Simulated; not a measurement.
# A failed many-body run on AlH3 (R-3c)

What is wrong with this input for AlH3 (R-3c)?

Calculated with an electronic-structure code; G0W0 on r2SCAN, plane waves, PAW.

## 1. Starting point

The structure is trigonal, space group R-3c (No. 167). The conventional cell has a = 4.449 Å, b = 4.449 Å, c = 11.804 Å, α = 90.00°, β = 90.00°, γ = 120.00°. Al has 6 H at 1.72 Å nearest. H has 2 Al at 1.72 Å nearest. Farther neighbours are not listed.

The cell and positions come from the Crystallography Open Database and are kept as given unless a step says otherwise. The default PAW set here is soft_2. Its files were made with PBE.

## 2. First try

input.yaml

```yaml
crystal:
  lattice:
    - [2.22465, 1.2844022764, 3.9345666667]
    - [-2.22465, 1.2844022764, 3.9345666667]
    - [0.0, -2.5688045527, 3.9345666667]
  atoms:
    - { symbol: Al, position: [0.0, 0.0, 0.0] }
    - { symbol: Al, position: [0.5, 0.5, 0.5] }
    - { symbol: H, position: [0.878, 0.622, 0.25] }
    - { symbol: H, position: [0.25, 0.878, 0.622] }
    - { symbol: H, position: [0.622, 0.25, 0.878] }
    - { symbol: H, position: [0.122, 0.378, 0.75] }
    - { symbol: H, position: [0.75, 0.122, 0.378] }
    - { symbol: H, position: [0.378, 0.75, 0.122] }
kpoints:
  mp_grid: { grid: [4, 4, 4] }
hamiltonian:
  xc: r2scan
scf:
  occupations: { method: fixed }
gw:
  n_empty_bands: 100000
  ecut_chi: 80
  qp_bands: [v2, c2]
  qp_kpoints: band_edges
  screening: { model: contour_deformation }
```

Command:

```console
dft run input.yaml --threads 3 --pin off --max-ram 64512MiB --backend cuda --events-out ev --progress --plain --runs-dir out --devices 1 --max-vram 24GiB  # rebuilt from the run's record
```

Numbers of over 12 decimals in the logs are rounded to 6 here.

The log of the run:

```text
Error: inconsistent input (gw.n_empty_bands, basis.ecutwfc): the count of 100006 bands up to the last of gw.n_empty_bands exceeds the smallest per-k basis n_pw = 1664 of the GW NSCF pass (the SCF k-mesh) (at k = [-0.500000, -0.500000, -0.500000] in reciprocal lattice vectors) — raise basis.ecutwfc, or ask for fewer bands where the run can do with them
```

Wall time 0.1 s (3 threads of AMD EPYC 7R13 (Zen 3), shared host); peak memory 0.09 GiB.

**Diagnosis.**

The program refused the input before any cycle.

The program's message: “Error: inconsistent input (gw.n_empty_bands, basis.ecutwfc): the count of 100006 bands up to the last of gw.n_empty_bands exceeds the smallest per-k basis n_pw = 1664 of the GW NSCF pass (the SCF k-me …”

The fault: more bands than plane waves. A basis holds no more bands than it has plane waves.

## 3. A better input

Now the one-shot GW correction: screening in the RPA, then the self-energy of the levels asked for.

Edit input.yaml of step 2 so:

```diff
@@ -21,4 +21,4 @@
 gw:
-  n_empty_bands: 100000
-  ecut_chi: 80
+  n_empty_bands: 605
+  ecut_chi: 250.0
   qp_bands: [v2, c2]
```

The log of the run:

```text
GPUs: using 1 of 1 available (devices: 1).
[...]
device memory: the entry about to start is reckoned to put 0.8 GiB on a device that reports 63.9 GiB free (of which the cap on the GPU budget leaves the run 24.0 GiB)
GPU FFT provider: cuFFT
GPU libraries: cuBLAS 13.8.2, cuFFT 12.4.0, cuSOLVER 12.3.4
Crystal: 8 atoms, lattice volume = 67.454 Å³
Basis set: ecut = 500 eV, 1701 PW (Γ), exchange–correlation on 144×144×144 points (64 copies of the dense FFT grid, shifted against one another)
Bands: 14, of which v1, the nominal top of the filled ones, is band 6 counted from 1 (5 counted from 0)
Symmetry: 12 space group operations
[...]
k-points: 13 of 64
[...]
GPU buffer pool allocated for 46656 grid points (all kernels)
GPU transforms: local potential and band sums: pruned to the plane-wave sphere, on 36×36×36
[...]
0     5      0.6783   -15.8667     1.9755   -12.5638  0.7879    -0.6688    -0.6491  root
     0     6      0.6783   -15.8667     1.9755   -12.5638  0.7879    -0.6688    -0.6491  root
     0     7      3.7250    -7.8247    -3.5159   -11.9249  0.8176     4.3118     4.3093  root
     0     8      7.3563    -3.5424    -3.9551    -7.8542  0.8250     7.7143     7.7131  root
     1     5      0.0303   -15.9421     2.1368   -12.4734  0.7830    -1.3231    -1.3014  root
     1     6      0.2687   -16.0051     2.0671   -12.6097  0.7851    -1.0802    -1.0594  root
     1     7      4.7355    -7.1879    -3.6474   -11.3886  0.8166     5.2912     5.2887  root
     1     8      6.5135    -5.5211    -3.9072    -9.9362  0.8170     7.0239     7.0215  root
[...]
12     5     -0.4932   -16.2520     2.2976   -12.6168  0.7783    -1.8544    -1.8307  root
    12     6     -0.4932   -16.2520     2.2976   -12.6168  0.7783    -1.8544    -1.8307  root
    12     7      6.3367    -5.7619    -3.9103   -10.1770  0.8177     6.8438     6.8415  root
    12     8      6.3367    -5.7619    -3.9103   -10.1770  0.8177     6.8438     6.8415  root
[key lines of the parts left out:]
SCF converged after 6 iterations
Free energy (F): -1177.041654 eV
Fermi energy:    0.759845 eV
```

The job ended after 17 s (1 × NVIDIA H100 80GB HBM3 (shared by 3 runs) with 3 threads; peak memory 2.2 GiB).

This step gave:

```
bands summed                                 : 611
RPA ε∞ on this mesh (eigenvalues)            : 3.648, 3.648, 3.800
plane waves in the screening matrix          : 587
q-points in the mesh                         : 64
G0W0 gap on the mesh                         : 4.848 eV
k of the valence top                         : 0, -0.5, -0.5
k of the conduction bottom                   : 0, 0, 0
starting gap on the mesh                     : 2.965 eV
Z at the valence top                         : 0.7908
Z at the conduction bottom                   : 0.8176
least direct G0W0 gap on the computed points : 4.958 eV
```

The gap on the mesh goes from 2.97 eV to 4.85 eV, a correction of +1.88 eV. Between the two edge states, bare exchange in place of the xc potential would open the gap by 7.24 eV, and correlation takes back 5.37 eV.

## 4. Outcome

```
first try  : refused after 0.1 s
better run : G0W0 gap on the mesh 4.85 eV (4×4×4 mesh, 605 empty bands, screening to 250 eV)
```

**Reading.** The second run differs in: empty bands and screening cutoff (eV). Bands and cutoff are finite, so the gap is not at the basis limit. The miss can reach some tenths of an eV and take either sign; the mesh is an error of its own.

[Paths, hosts, dates, memory and timing lines, banners, echoed tables and standing remarks are left out of the program output.]

[Logs are printed without paths, hosts, clocks, repeated set-up lines and the standing remarks that a program may print on its own settings, such as how far it seeks lower states.]

[Runs of the session that timed out or met a known fault of the program may be left out.]

[Cells called generated may have been cut or substituted from an entry of the Crystallography Open Database or the Materials Project.]

[Hosts, paths, dates, database ids (printed as entryN), source tags and the programs' standing remarks are cut or masked in the printed files.]
